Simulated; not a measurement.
# Zero-point energy, heat capacity and entropy of aluminium at 200 K from a 2×2×2 phonon mesh

A phonon calculation in a small supercell often yields only the modes at the supercell's own zone centre. For fcc aluminium and a supercell of eight primitive cells, these are the modes at the zone centre and at two kinds of zone-boundary point. Whoever needs a free energy would like to know whether they suffice for the zero-point energy, the heat capacity and the entropy at 200 K. The first attempt below contains an error, which is found and corrected further on.

## Oscillators and a mesh

In the harmonic approximation the crystal is a set of independent oscillators. With x = ħω/(k_B T), one oscillator has the partition function

z = e^(−x/2)/(1 − e^(−x))

The free energy −k_B T ln z and its temperature derivatives give the contribution of each mode:

zero-point energy: ħω/2

heat capacity: C = k_B x²eˣ/(eˣ − 1)²

entropy: S = k_B [x/(eˣ − 1) − ln(1 − e^(−x))]

The crystal's value per cell is the sum over the three branches, averaged over the Brillouin zone. The second approximation replaces this average by a mean over the points of a 2×2×2 mesh. For a mole of atoms, R takes the place of k_B.

| quantity | symbol | value | unit | origin |
| --- | --- | --- | --- | --- |
| temperature | T | 200 | K | chosen condition |
| atoms in the cell | n | 1 | – | from the cell |

Constants: 0.12398 meV per cm⁻¹; R = 8.3145 J/(mol K).

The frequencies are computed, with these settings:

The runs behind the computed values (settings):

| task | program | k mesh | q mesh or supercell | cutoff | occupations | volume an atom (Å³) | gap on the mesh (eV) |
| --- | --- | --- | --- | --- | --- | --- | --- |
| phonons by linear response | unnamed code | 24×24×24 | 6×6×6 | 420 eV | methfessel-paxton 0.2 eV | 16.531 | none |

Symmetry leaves three distinct points: the zone centre, L at (0, 0, 0.5) and X at (0, 0.5, 0.5).

Computed frequencies (cm⁻¹) at the irreducible points of the 2×2×2 mesh; q in units of the reciprocal lattice vectors; no macroscopic field at q = 0, where the three acoustic modes are set to zero (computed: unnamed code, DFT PBE, scalar-relativistic, plane waves, PAW; PAW set soft_1):

| q | points in the star | mode 1 | mode 2 | mode 3 |
| --- | --- | --- | --- | --- |
| (0, 0, 0) | 1 | 0 | 0 | 0 |
| (0, 0, 0.5) | 4 | 135.7 | 135.7 | 316.8 |
| (0, 0.5, 0.5) | 3 | 187.9 | 187.9 | 312.1 |

For a wavenumber ν̃ in cm⁻¹ and T in kelvin, x = 1.4388 ν̃/T. Putting each mode into the formulas and adding the three modes at a point gives the next table. The sums were taken before the frequencies were rounded, so the last digit can differ by one from a sum of the printed values.

Sums over the modes of non-zero frequency at each point, with x = 1.4388 ν̃/T (arithmetic):

| points in the star | Σ ν̃ (cm⁻¹) | Σ C/k_B | Σ S/k_B |
| --- | --- | --- | --- |
| 1 | 0 | 0 | 0 |
| 4 | 588.3 | 2.508 | 2.493 |
| 3 | 687.8 | 2.389 | 1.921 |

## The zero-point energy, first attempt

Half the sum of the wavenumbers, converted to meV and averaged over the three points, is

Z = ½ × 0.12398 meV/cm⁻¹ × (0 + 588.3 + 687.8) cm⁻¹ / 3 = 26.37 meV

A count of modes tests this average. The supercell holds eight atoms and so has 24 modes, of which three, the uniform translations, have zero frequency. That is one mode in eight. In the average just taken, three modes out of nine have zero frequency, which is one in three. The two counts describe the same crystal and cannot both be right.

## The fault and its repair

The three points listed are not the whole mesh. Each stands for its star, the set of points that symmetry makes equivalent: one point for the zone centre, four for L and three for X, eight in all. The plain average gave the single zone centre as much weight as the four L points together, and its zeros pulled the energy down. With the stars counted,

Z = ½ × 0.12398 meV/cm⁻¹ × (1 × 0 + 4 × 588.3 + 3 × 687.8) cm⁻¹ / 8 = 34.22 meV per atom

Now three modes in 24 have zero frequency, as they should.

## Heat capacity and entropy

The same weights give the heat capacity of the modes with non-zero frequency:

C′ = 8.3145 × (4 × 2.508 + 3 × 2.389) / 8 = 17.88 J/(mol K)

The three modes at the zone centre stand for the long acoustic waves around it. As x → 0 each contributes k_B, so that

C_V = 17.88 + 3 × 8.3145 / 8 = 21.00 J/(mol K)

The entropy of a mode diverges as x → 0, so these three are left out and the remaining 21 are scaled up to 24:

S = 8.3145 × (4 × 2.493 + 3 × 1.921) / 8 × 24/(24 − 3) = 18.69 J/(mol K)

| step | symbol | value | unit |
| --- | --- | --- | --- |
| zero-point energy an atom | Z | 34.22 | meV |
| heat capacity a mole of atoms, zero-frequency modes dropped | C' | 17.88 | J/(mol K) |
| heat capacity with the three acoustic modes at q = 0 counted as classical | C_V | 21.00 | J/(mol K) |
| entropy a mole of atoms, renormalised to 3N modes | S | 18.69 | J/(mol K) |

## Against a dense mesh

The reference is a sum over a dense mesh, interpolated from frequencies computed on a 6×6×6 mesh. That mesh contains all the points used here, so the comparison tests the sampling of the zone and not the computed forces.

| quantity | this estimate | held against | unit | estimate less reference |
| --- | --- | --- | --- | --- |
| zero-point energy, against the sum over a dense mesh interpolated from the 6×6×6 mesh | 34.22 | 38.07 (a) | meV | −3.85 (−10.1 %) |
| heat capacity without the zero-frequency modes, against the sum over a dense mesh interpolated from the 6×6×6 mesh | 17.88 | 20.69 (a) | J/(mol K) | −2.81 (−13.6 %) |
| heat capacity with them, against the sum over a dense mesh interpolated from the 6×6×6 mesh | 21.00 | 20.69 (a) | J/(mol K) | +0.31 (+1.5 %) |
| entropy, against the sum over a dense mesh interpolated from the 6×6×6 mesh | 18.69 | 18.90 (a) | J/(mol K) | −0.21 (−1.1 %) |

(a) Full calculation: unnamed code, DFT PBE, scalar-relativistic, plane waves, PAW; PAW set soft_1.

The zero-point energy is a tenth too low. The main cause is the region round the zone centre, an eighth of the zone, which the mesh treats as having no frequency at all. Its true share can be estimated by taking ω proportional to q in a spherical zone. The energy within a radius then grows as ∫q³dq, the fourth power of the radius. An eighth of the volume has half the radius and holds 1/16 of the energy, about 6%. Real branches flatten towards the boundary, which raises this share somewhat. The few per cent left over imply that the L and X frequencies are, on average, slightly too low for the rest of the zone.

The heat capacity is good once the acoustic modes are counted. For small x a mode contributes k_B(1 − x²/12), so the classical count is slightly too high. The region reaches about halfway to the zone boundary. There, at 200 K, x is near 1 for the two transverse branches and between 1.5 and 2 for the longitudinal one. With a mean x² near 1 over the region and the three branches, the 3.12 J/(mol K) added is too large by roughly 0.2 to 0.3 J/(mol K). This has the sign of the overshoot and accounts for most of it.

The entropy comes closest, but through cancelling errors. For small x a mode has the entropy k_B(1 − ln x). This diverges at the point q = 0, yet its average over a sphere is finite: with ω proportional to q it is k_B(4/3 − ln x₁), where x₁ is the value at the sphere's edge. With the values of x at the edge given above, the three branches together contribute roughly 3.5 k_B. The scaling grants them only the weighted average at L and X, (4 × 2.493 + 3 × 1.921)/7, or about 2.2 k_B. This alone would make S too low by some 1 to 2 J/(mol K). The modes at L and X make up most of it, because their frequencies are too low for the rest of the zone. S depends only on ω/T, so a uniform lowering of all frequencies by 1% raises S by 1% of C_V, about 0.2 J/(mol K). The few per cent inferred from the zero-point energy would therefore not suffice. But the entropy follows the mean of ln ω, and this is lowered further, since the frequencies at L and X are spread more widely than those in the rest of the zone, with the transverse modes at L especially low.

A uniform shift of the frequencies also shows what an error in the forces would do. If, say, all frequencies were wrong by 3%, Z would shift by about 1 meV, S by about 0.6 J/(mol K) and C_V by only about 0.2 J/(mol K). For the metal itself, thermal expansion and the conduction electrons add small terms that neither column contains.

## A rule of thumb

At 200 K the small mesh serves well for the heat capacity of aluminium, gives a usable entropy by good fortune, and is too coarse for the zero-point energy.

More generally, when only the zone-centre modes of a supercell are known, k_B should be added to the heat capacity for each of its three translations, and the zero-point energy should be expected to fall short by up to about one part in the number of primitive cells. The example supports this for a crystal with one atom in the primitive cell, at a temperature where x at the edge of the unsampled region is near 1 for the transverse branches and below 2 for the longitudinal one. At higher temperatures x is smaller and the classical count is better still. On cooling the rule fails, because the added 3R/8 stays constant while the heat capacity of the real lattice goes to zero. A mesh shifted off the zone centre avoids the zero-frequency modes and usually converges faster.

Measured cost of this study's runs, whether or not they are used above (PBE, Al, 1 atom, cutoff 420 eV), all on 1 × NVIDIA GB200 (shared by up to 2 runs) with 16 threads of Arm Neoverse V2, shared host:

| run | k-mesh | q-mesh | dense mesh | wall time |
| --- | --- | --- | --- | --- |
| cell relaxation | 12×12×12 | – | – | 2.2 s |
| DFPT phonons and electron-phonon coupling | 24×24×24 | 6×6×6 | 32×32×32 | 79 s |

[Starting structures of one or more of these runs were taken from the Crystallography Open Database.]
